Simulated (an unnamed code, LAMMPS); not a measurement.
## Convergence of a linear-scaling basis for amorphous Hg22Cd11S33 (66 atoms)

Aim: test how closely localised support functions follow the reference on amorphous Hg22Cd11S33 (66 atoms), and at what cost. A setting counts as converged where the r.m.s. difference of forces stays under 1 % of the r.m.s. force.

Main program and level: unnamed code; Kohn-Sham DFT, PBE, PAW (set soft_2), plane waves.

## Step 1: Set-up

The cell holds 66 atoms: 22 Hg, 11 Cd and 33 S. Cell: a = 12.107 Å, b = 12.107 Å, c = 12.107 Å, α = 90.0°, β = 90.0°, γ = 90.0°. 66 atoms (22 Hg, 11 Cd, 33 S) placed at random at 6.28 g/cm³, melted at 2500 K for 10 ps at fixed volume with the Stillinger-Weber II-VI potential (Zhou et al., Phys. Rev. B 88, 085309 (2013)). Quenched from 2500 K to 300 K at 5 K/ps and fixed volume, annealed at 1000 K for 50 ps, held 5 ps.

Limits known from the start: The quench rate of 5 K/ps is orders of magnitude faster than experiment, which tends to freeze in extra defects. The starting topology of bonds comes from the classical model, and needn't be the one that DFT or experiment would give. Only the Γ point is sampled, in a cell whose shortest periodic width is 12 Å. No spin–orbit coupling is included, so levels derived from the heavy atoms are approximate.

## Step 2: Making the structure

A classical potential makes the cell, at a small fraction of what the same run would cost in DFT.

This step: classical MD, Stillinger-Weber II-VI potential (Zhou et al., Phys. Rev. B 88, 085309 (2013)) (LAMMPS 22 Jul 2025 - Update 4).

Contents of in.lmp:

```
# melt-quench of Hg22Cd11S33
units metal
atom_style atomic
boundary p p p
region box block 0 12.1072 0 12.1072 0 12.1072
create_box 3 box
mass 1 200.5920   # Hg
mass 2 112.4140   # Cd
mass 3 32.0600   # S
create_atoms 1 random 22 349250 NULL overlap 2.16 maxtry 2000
create_atoms 2 random 11 349257 NULL overlap 2.16 maxtry 2000
create_atoms 3 random 33 349264 NULL overlap 2.16 maxtry 2000
pair_style sw
pair_coeff * * CdTeZnSeHgS0.sw Hg Cd S
neigh_modify delay 0 every 1 check yes
thermo_style custom step time temp pe press density
thermo_modify norm yes
timestep 0.001
thermo 100
min_style cg
minimize 1e-4 1e-4 200 2000
reset_timestep 0
velocity all create 2500 349251 mom yes dist gaussian
fix lim all nve/limit 0.05
fix lan all langevin 2500 2500 0.1 349252 zero yes
thermo 500
run 1000 post no
unfix lim
unfix lan
thermo 1666
fix md all nvt temp 2500 2500 0.1
run 10000 post no
unfix md
thermo 44000
# [... 12 lines left out ...]
fix md all nvt temp 1000 300 0.1
run 10000 post no
unfix md
thermo 2500
fix md all nvt temp 300 300 0.1
run 5000 post no
unfix md
write_dump all custom glass.dump id type xs ys zs modify sort id
```

Launch:

```sh
$ lmp -in in.lmp -log none -nocite
```

Numbers of over 12 decimals in the logs are rounded to 6 here.

The program printed:

```text
LAMMPS (22 Jul 2025 - Update 4)
Created orthogonal box = (0 0 0) to (12.1072 12.1072 12.1072)
Created 22 atoms
Created 11 atoms
Created 33 atoms
   Step          Time           Temp          PotEng         Press         Density
         0   0              0              0.61551121     461773.21      6.2759915
       100   0.1            0             -1.8462194      3461.9059      6.2759915
       107   0.107          0             -1.8477803      2777.3286      6.2759915
Minimization stats:
  Stopping criterion = energy tolerance
  Energy initial, next-to-last, final =
     0.615511212544836   -1.8476756532031  -1.84778029430248
  Force two-norm initial, final = 102.31239 0.28296138
  Iterations, force evaluations = 107 171
   Step          Time           Temp          PotEng         Press         Density
         0   0              2500          -1.8477803      15419.042      6.2759915
       500   0.5            2181.3185     -1.4364678      50472.385      6.2759915
      1000   1              2720.511      -1.4252403      54529.679      6.2759915
   Step          Time           Temp          PotEng         Press         Density
[... 2 lines left out ...]
      3332   3.332          2217.28       -1.4844593      25895.928      6.2759915
      4998   4.998          2310.8763     -1.4678417      42141.236      6.2759915
      6664   6.664          2681.7555     -1.4318156      57174.191      6.2759915
      8330   8.33           2367.0599     -1.4973406      16646.247      6.2759915
[... 2 lines left out ...]
   Step          Time           Temp          PotEng         Press         Density
[... 12 lines left out ...]
   Step          Time           Temp          PotEng         Press         Density
[... 4 lines left out ...]
   Step          Time           Temp          PotEng         Press         Density
[... 8 lines left out ...]
   Step          Time           Temp          PotEng         Press         Density
[... 4 lines left out ...]
   Step          Time           Temp          PotEng         Press         Density
    516000   516            321.7173      -1.9756693      123.36247      6.2759915
    517500   517.5          446.87494     -1.9818218     -3063.4468      6.2759915
    520000   520            294.22139     -1.981397      -1076.1459      6.2759915
    521000   521            234.16931     -1.9898101      1836.8028      6.2759915
```

## Step 3: Plane-wave single point

The first run uses the default basis; a harder plane-wave run follows as the reference for the support functions.

Contents of input.yaml:

```yaml
crystal:
  lattice:
    - [12.1072, 0.0, 0.0]
    - [0.0, 12.1072, 0.0]
    - [0.0, 0.0, 12.1072]
  atoms:
    - { symbol: Hg, position: [0.45463, 0.24717, 0.7971] }
    - { symbol: Hg, position: [0.17456, 0.85924, 0.56351] }
    - { symbol: Hg, position: [0.03837, 0.97847, 0.3462] }
    - { symbol: Hg, position: [0.83236, 0.86807, 0.99939] }
    - { symbol: Hg, position: [0.35953, 0.13353, 0.07696] }
    - { symbol: Hg, position: [0.04118, 0.51822, 0.17556] }
    - { symbol: Hg, position: [0.30316, 0.48699, 0.34194] }
    - { symbol: Hg, position: [0.09268, 0.03369, 0.99625] }
    - { symbol: Hg, position: [0.88042, 0.73261, 0.23864] }
    - { symbol: Hg, position: [0.23439, 0.48338, 0.66676] }
    - { symbol: Hg, position: [0.58449, 0.69703, 0.23883] }
    - { symbol: Hg, position: [0.59435, 0.99628, 0.09668] }
    - { symbol: Hg, position: [0.71563, 0.53829, 0.41176] }
    - { symbol: Hg, position: [0.9295, 0.66258, 0.57713] }
    - { symbol: Hg, position: [0.2093, 0.15724, 0.56972] }
    - { symbol: Hg, position: [0.41185, 0.00353, 0.30035] }
    - { symbol: Hg, position: [0.92301, 0.9902, 0.67787] }
    - { symbol: Hg, position: [0.84918, 0.18737, 0.12493] }
    - { symbol: Hg, position: [0.16439, 0.22446, 0.26594] }
    - { symbol: Hg, position: [0.5398, 0.24795, 0.50294] }
    - { symbol: Hg, position: [0.75855, 0.56723, 0.03694] }
    - { symbol: Hg, position: [0.25311, 0.79588, 0.13903] }
    - { symbol: Cd, position: [0.88311, 0.26005, 0.44241] }
    - { symbol: Cd, position: [0.72543, 0.4481, 0.71877] }
    - { symbol: Cd, position: [0.12188, 0.70392, 0.86587] }
    - { symbol: Cd, position: [0.35782, 0.75698, 0.50646] }
    - { symbol: Cd, position: [0.70593, 0.96012, 0.41757] }
    - { symbol: Cd, position: [0.35447, 0.93068, 0.79814] }
    - { symbol: Cd, position: [0.65044, 0.80213, 0.70547] }
    - { symbol: Cd, position: [0.51608, 0.37236, 0.17372] }
    - { symbol: Cd, position: [0.88402, 0.22883, 0.91937] }
    - { symbol: Cd, position: [0.19991, 0.37494, 0.95423] }
    - { symbol: Cd, position: [0.45025, 0.60087, 0.90262] }
    - { symbol: S, position: [0.63942, 0.19131, 0.17535] }
    - { symbol: S, position: [0.40837, 0.08247, 0.49558] }
    - { symbol: S, position: [0.8079, 0.84135, 0.57651] }
    - { symbol: S, position: [0.7134, 0.87151, 0.23029] }
    - { symbol: S, position: [0.30498, 0.33781, 0.14801] }
    - { symbol: S, position: [0.07466, 0.33657, 0.63842] }
    - { symbol: S, position: [0.30654, 0.76102, 0.92555] }
    - { symbol: S, position: [0.17688, 0.01943, 0.73356] }
    - { symbol: S, position: [0.53857, 0.42684, 0.38871] }
    - { symbol: S, position: [0.47077, 0.06798, 0.90941] }
    - { symbol: S, position: [0.34616, 0.42577, 0.83449] }
    - { symbol: S, position: [0.57011, 0.59773, 0.72782] }
    - { symbol: S, position: [0.12976, 0.67775, 0.65891] }
    - { symbol: S, position: [0.70119, 0.16445, 0.4048] }
    - { symbol: S, position: [0.08661, 0.22804, 0.86603] }
    - { symbol: S, position: [0.40974, 0.79017, 0.30126] }
    - { symbol: S, position: [0.46793, 0.88252, 0.62981] }
    - { symbol: S, position: [0.79062, 0.10425, 0.77999] }
    - { symbol: S, position: [0.00748, 0.8847, 0.87051] }
    - { symbol: S, position: [0.84322, 0.43601, 0.89542] }
    - { symbol: S, position: [0.67075, 0.92386, 0.87774] }
    - { symbol: S, position: [0.92536, 0.99741, 0.14984] }
    - { symbol: S, position: [0.8615, 0.45532, 0.55823] }
    - { symbol: S, position: [0.99855, 0.10539, 0.52255] }
    - { symbol: S, position: [0.63034, 0.2588, 0.69345] }
    - { symbol: S, position: [0.8336, 0.5199, 0.22665] }
    - { symbol: S, position: [0.02726, 0.77664, 0.40098] }
    - { symbol: S, position: [0.56532, 0.55812, 0.07764] }
    - { symbol: S, position: [0.06217, 0.52656, 0.96362] }
    - { symbol: S, position: [0.96348, 0.29919, 0.25182] }
    - { symbol: S, position: [0.17796, 0.64123, 0.27369] }
    - { symbol: S, position: [0.20688, 0.01175, 0.1937] }
    - { symbol: S, position: [0.40135, 0.55402, 0.55366] }
kpoints:
  mp_grid: { grid: [1, 1, 1] }
hamiltonian:
  xc: pbe
scf:
  occupations: { method: gaussian, width: 0.05 }
output:
  forces: true
  stress: true
  populations: true
  dos:
    method: { smearing: { sigma: 0.08 } }
    de: 0.1
    projected: { site_lists: { Cd: [Cd], Hg: [Hg], S: [S] } }
  eigenvalues: true
  write_density: true
  write_potential: true
  volumetric_format: npy
```

Launch:

```sh
$ dft run input.yaml --threads 4 --pin off --max-ram 15872MiB --backend cpu --events-out ev --progress --plain --runs-dir out
```

The program printed:

```text
Engine: dft, aarch64-unknown-linux-gnu
Pseudopotentials: kind: paw
Pseudopotential: Hg, paw, valence charge 20, recommended cutoff 420 eV (normal), Hg.paw
Pseudopotential: Cd, paw, valence charge 20, recommended cutoff 420 eV (normal), Cd.paw
Pseudopotential: S, paw, valence charge 6, recommended cutoff 420 eV (normal), S.paw
[... 5 lines on functional and potentials left out ...]
Crystal: 66 atoms, lattice volume = 1774.725 Å³
Basis set: ecut = 420 eV, 34697 PW (Γ), exchange–correlation on 162×162×162 points (8 copies of the dense FFT grid, shifted against one another)
Bands: 515, of which v1, the nominal top of the filled ones, is band 429 counted from 1 (428 counted from 0)
Symmetry: 1 space group operations
Space group: P1 (ITA 1), of the structure as read, at distance tolerance 1.2e-4 Å
k-points: 1
[... 7 lines on functional and potentials left out ...]
Initial density: superposition of atomic densities (neutral atoms: chi_scale 0, normalization atom), corrected by the library's trained network
Initial wavefunctions: pseudopotential atomic-orbital guess
Functional: x = pbe(κ = 0.804, μ = 0.219515), c = pbe(β = 0.066725)
SCF iter   1: F=—  HF=-424461.356870 eV  |F-HF|=—  |Δ(HF+E_count)|=         —  Δρ=5.55e-3  dr2=2.44e0  ethr=1.77e-3  ⟨swp⟩=6.0  Hψ=1835  notcnv=0  defer=20
preconditioner: auto → LDOS  [insulator: Δε(μ)=0.129 eV  Ē_g=10.027 eV  σ=0.050 eV  W_gap=0.93  n_scr=436 (ndim 8)  ℏωp=21.5 eV  f_vac=0.128  D(μ)=8.54/eV (n_scr^D=26)  ε∞_Penn≈5.6  β→1.0]
SCF iter   2: F=—  HF=-424461.276364 eV  |F-HF|=—  |Δ(HF+E_count)|=   8.05e-2  Δρ=4.79e-3  dr2=2.11e0  ethr=2.85e-4  ⟨swp⟩=2.0  Hψ=864  notcnv=0  defer=79
SCF iter   3: F=—  HF=-424461.121170 eV  |F-HF|=—  |Δ(HF+E_count)|=   1.55e-1  Δρ=1.71e-3  dr2=2.11e-1  ethr=2.45e-4  ⟨swp⟩=2.0  Hψ=707  notcnv=0  defer=79
SCF iter   4: F=—  HF=-424461.106192 eV  |F-HF|=—  |Δ(HF+E_count)|=   1.50e-2  Δρ=7.58e-4  dr2=3.61e-2  ethr=2.46e-5  ⟨swp⟩=1.0  Hψ=593  notcnv=0  defer=79
SCF iter   5: F=—  HF=-424461.103819 eV  |F-HF|=—  |Δ(HF+E_count)|=   2.37e-3  Δρ=2.92e-4  dr2=4.02e-3  ethr=4.20e-6  ⟨swp⟩=2.0  Hψ=483  notcnv=0  defer=79
SCF iter   6: F=—  HF=-424461.103170 eV  |F-HF|=—  |Δ(HF+E_count)|=   6.49e-4  Δρ=1.51e-4  dr2=1.17e-3  ethr=4.68e-7  ⟨swp⟩=2.0  Hψ=612  notcnv=0  defer=79
SCF iter   7: F=—  HF=-424461.102995 eV  |F-HF|=—  |Δ(HF+E_count)|=   1.76e-4  Δρ=9.35e-5  dr2=3.97e-4  ethr=1.36e-7  ⟨swp⟩=2.0  Hψ=535  notcnv=0  defer=79
SCF iter   8: F=—  HF=-424461.103065 eV  |F-HF|=—  |Δ(HF+E_count)|=   6.99e-5  Δρ=4.13e-5  dr2=8.24e-5  ethr=4.63e-8  ⟨swp⟩=2.0  Hψ=709  notcnv=0  defer=79
SCF iter   9: F=—  HF=-424461.108903 eV  |F-HF|=—  |Δ(HF+E_count)|=   5.84e-3  Δρ=2.22e-5  dr2=2.38e-5  ethr=9.60e-9  ⟨swp⟩=2.0  Hψ=535  notcnv=0  defer=79
SCF iter  10: F=—  HF=-424461.108900 eV  |F-HF|=—  |Δ(HF+E_count)|=   2.40e-6  Δρ=1.13e-5  dr2=6.40e-6  ethr=2.78e-9  ⟨swp⟩=2.0  Hψ=535  notcnv=0  defer=79
SCF iter  11: F=—  HF=-424461.108900 eV  |F-HF|=—  |Δ(HF+E_count)|=   6.06e-7  Δρ=5.45e-6  dr2=1.51e-6  ethr=7.46e-10  ⟨swp⟩=2.0  Hψ=529  notcnv=0  defer=79
SCF iter  12: F=—  HF=-424461.108899 eV  |F-HF|=—  |Δ(HF+E_count)|=   1.93e-7  Δρ=2.82e-6  dr2=3.55e-7  ethr=1.76e-10  ⟨swp⟩=2.0  Hψ=536  notcnv=0  defer=79
SCF iter  13: F=—  HF=-424461.108899 eV  |F-HF|=—  |Δ(HF+E_count)|=   3.13e-8  Δρ=1.58e-6  dr2=1.15e-7  ethr=1.17e-11  ⟨swp⟩=14.0  Hψ=3811  notcnv=0
SCF iter  14: F=-424461.108899 eV  HF=-424461.108899 eV  |F-HF|=1.82e-8  |Δ(HF+E_count)|=   1.57e-8  Δρ=7.31e-7  dr2=2.31e-8  ethr=1.17e-11  ⟨swp⟩=7.0  Hψ=2713  notcnv=0
SCF 1 converged in 14 iterations: F = -424461.108899 eV  dr2 = 2.31e-8
  greatest PAW one-centre occupation: 1.000 electrons in one spin orbital (limit 2), on the Hg atom at site 17 (counted from 0), in its partial waves of l = 0
SCF converged after 14 iterations
Free energy (F): -424461.108899 eV
Harris-Foulkes:  -424461.108899 eV  (|F-HF|=1.82e-8)
Internal energy: -424461.067585 eV  (E = F + TS)
E sigma→0 (E₀):  -424461.088242 eV
Entropy (-TS):   -0.041315 eV (-0.626 meV/atom)
Fermi energy:    7.301153 eV
--- Per-component energies (eV) ---
  E_band       = -17204.905318
  E_kinetic    = 22283.605993
  E_local      = -128079.446016  (includes V_loc(G=0)·N_el)
  E_nonlocal   = 2930.270383
  E_hartree    = 56250.039145
  E_xc         = -9953.534281
  E_vxc        = -11033.167491  (∫ρ·V_xc dr)
  E_paw        = -283501.640814  (= ΣΔE_a)
  E_vpaw       = -15806.263795  (= ΣTr[D̂ρ^β])
  E_aug_tail   = 0.020742  (compensation charges beyond the density's cutoff)
  E_ewald      = -84390.382736
  E_smearing   = -0.041315  (= −TS)
  E_closure    = -0.000000  (closes the sum)
  Σ components = -424461.108899   (vs F -424461.108899, Δ=0.00e0)
--- Forces (eV/Å), atoms counted from 1 ---
  atom   1  Hg     0.18958380     0.37665888     0.28945825
  atom   2  Hg    -0.96229960     1.34666603     0.84932720
  atom   3  Hg    -0.42768160     0.30136247     0.34969285
  atom   4  Hg     0.25454277     0.07000089    -0.57985028
  atom   5  Hg     0.00642468     0.14525358    -0.63486429
  atom   6  Hg     0.24949123     0.13465819    -0.38072182
  atom   7  Hg     0.65888537     0.41746495     0.59707724
  atom   8  Hg    -0.13479660     0.71175456    -0.36197142
  atom   9  Hg     0.21876410     0.09170042     0.57854374
  atom  10  Hg    -0.66121597    -0.46893514    -0.84142147
  atom  11  Hg    -0.04147806     0.03131069    -0.04424429
  atom  12  Hg     0.04391611     0.25469102    -0.27373549
  atom  13  Hg     0.11871747    -0.51973762     0.40872185
  atom  14  Hg     0.20388427    -0.24498868    -0.12008050
[...]
atom  65  S      0.38675320     0.04672995    -0.11233584
  atom  66  S     -0.68215581     0.20600071    -0.27517281
  max |Σ_I F_I| component: 2.20e-5 eV/Å
--- Stress (GPa, compression-positive) ---
        1.811848      -0.217697      -0.586426
       -0.217697      -0.087136       0.087630
       -0.586426       0.087630       0.338073
  P = ⅓ Tr σ = 0.6876 GPa (6.876 kbar)
--- Band table (eV) ---
  k-point 0: bands = ["-107.6383", "-107.6203", "-107.6161", "-107.5691", [... 499 levels ...], "13.2099", "13.2821", "13.3272", "13.3761", "13.3936", "13.4292", "13.4466", "13.5003", "13.5615", "13.5946", "13.6677", "13.6990"]
--- Löwdin populations: 66 sites ---
  site symbol       q [e]
     0     Hg     18.9891
     1     Hg     19.2382
     2     Hg     19.0327
[...]
65      S      6.6813
  spilling = 0.007967 (of n_electrons = 858.000000)
```

Elapsed: 53 s, on 4 threads of Arm Neoverse V1, shared host; peak memory 2.6 GiB; 3.2 min of CPU time.

In the SCF lines HF is the Harris–Foulkes energy and dr2 the Hartree energy of the density residual, in eV; the loop may stop once dr2 is under the threshold and the program's other checks hold. Hψ counts applications of the Hamiltonian.

Read from the output:

- free energy: -424461.1089 eV
- free energy per atom: -6431.2289 eV/atom
- SCF cycles: 14
- pressure: 0.6876 GPa
- r.m.s. force component: 0.5216 eV/Å
- longest force: 1.932 eV/Å
- Fermi energy: 7.301 eV
- levels partly filled by over 2 per cent: 3
- spilling of the projection: 0.007967

The r.m.s. force component of 0.52 eV/Å and the pressure of 0.69 GPa set the scale for the differences below.

## Step 4: Plane waves at 750 eV (750 eV)

The grid of the support functions holds more waves than the default cutoff, so they are judged against a harder plane-wave run.

input.yaml, the sections that differ from step 3:

```yaml
output:
  forces: true
  eigenvalues: true
basis:
  ecutwfc: "750 eV"
# crystal, kpoints, hamiltonian, scf: as in step 3
```

The program printed:

```text
[...]
Crystal: 66 atoms, lattice volume = 1774.725 Å³
Basis set: ecut = 750 eV, 82663 PW (Γ), exchange–correlation on 240×240×240 points (8 copies of the dense FFT grid, shifted against one another)
Bands: 515, of which v1, the nominal top of the filled ones, is band 429 counted from 1 (428 counted from 0)
Symmetry: 1 space group operations
[...]
k-points: 1
[...]
SCF iter   1: F=—  HF=-424461.448156 eV  |F-HF|=—  |Δ(HF+E_count)|=         —  Δρ=5.57e-3  dr2=2.44e0  ethr=1.77e-3  ⟨swp⟩=6.0  Hψ=1832  notcnv=0  defer=27
[...]
SCF iter   3: F=—  HF=-424461.215031 eV  |F-HF|=—  |Δ(HF+E_count)|=   1.54e-1  Δρ=1.71e-3  dr2=2.11e-1  ethr=2.44e-4  ⟨swp⟩=2.0  Hψ=707  notcnv=0  defer=61
automatic band count: iteration 3 solves 497 bands in place of 515: the levels show a gap, and the empty bands left out lie too high to hold charge; the band table lists the bands solved (type scf.n_extra_bands for more)
SCF iter   4: F=—  HF=-424461.200019 eV  |F-HF|=—  |Δ(HF+E_count)|=   1.50e-2  Δρ=7.58e-4  dr2=3.61e-2  ethr=2.46e-5  ⟨swp⟩=1.0  Hψ=572  notcnv=0  defer=61
SCF iter   5: F=—  HF=-424461.197689 eV  |F-HF|=—  |Δ(HF+E_count)|=   2.33e-3  Δρ=2.92e-4  dr2=4.02e-3  ethr=4.21e-6  ⟨swp⟩=2.0  Hψ=483  notcnv=0  defer=61
[...]
SCF iter  13: F=—  HF=-424461.196952 eV  |F-HF|=—  |Δ(HF+E_count)|=   2.97e-8  Δρ=1.58e-6  dr2=1.15e-7  ethr=1.17e-11  ⟨swp⟩=11.0  Hψ=1963  notcnv=0
SCF iter  14: F=-424461.196952 eV  HF=-424461.196952 eV  |F-HF|=1.79e-8  |Δ(HF+E_count)|=   1.51e-8  Δρ=7.30e-7  dr2=2.29e-8  ethr=1.17e-11  ⟨swp⟩=3.0  Hψ=1318  notcnv=0
SCF 1 converged in 14 iterations: F = -424461.196952 eV  dr2 = 2.29e-8
[...]
SCF converged after 14 iterations
Free energy (F): -424461.196952 eV
[...]
Internal energy: -424461.155643 eV  (E = F + TS)
E sigma→0 (E₀):  -424461.176298 eV
Entropy (-TS):   -0.041309 eV (-0.626 meV/atom)
Fermi energy:    7.300960 eV
[...]
Σ components = -424461.196952   (vs F -424461.196952, Δ=0.00e0)
--- Forces (eV/Å), atoms counted from 1 ---
  atom   1  Hg     0.18992145     0.37673099     0.28962417
  atom   2  Hg    -0.96215976     1.34613035     0.84955566
  atom   3  Hg    -0.42779106     0.30113524     0.34977606
  atom   4  Hg     0.25476095     0.07024860    -0.58030245
[...]
atom  66  S     -0.68273245     0.20594398    -0.27500061
  max |Σ_I F_I| component: 1.95e-5 eV/Å
--- Band table (eV) ---
[...]
```

Run time: 83 s. Hardware: 4 threads; peak memory 5.6 GiB; 5.4 min of CPU time.

Forces differ from the reference by 0.26 meV/Å r.m.s., 0.05 % of their size, well within a tolerance of 1 %; the energy by -1.3 meV/atom. It took 83 s and 14 cycles; the reference's time can't be set against it, since the two runs asked for unlike analyses.

(Part 1 of 4 ends here.)

[Logs are printed without paths, hosts, clocks, repeated set-up lines and the standing remarks that a program may print on its own settings, such as how far it seeks lower states.]

[Hosts, paths, dates, database ids (printed as entryN), source tags and the programs' standing remarks are cut or masked in the printed files.]
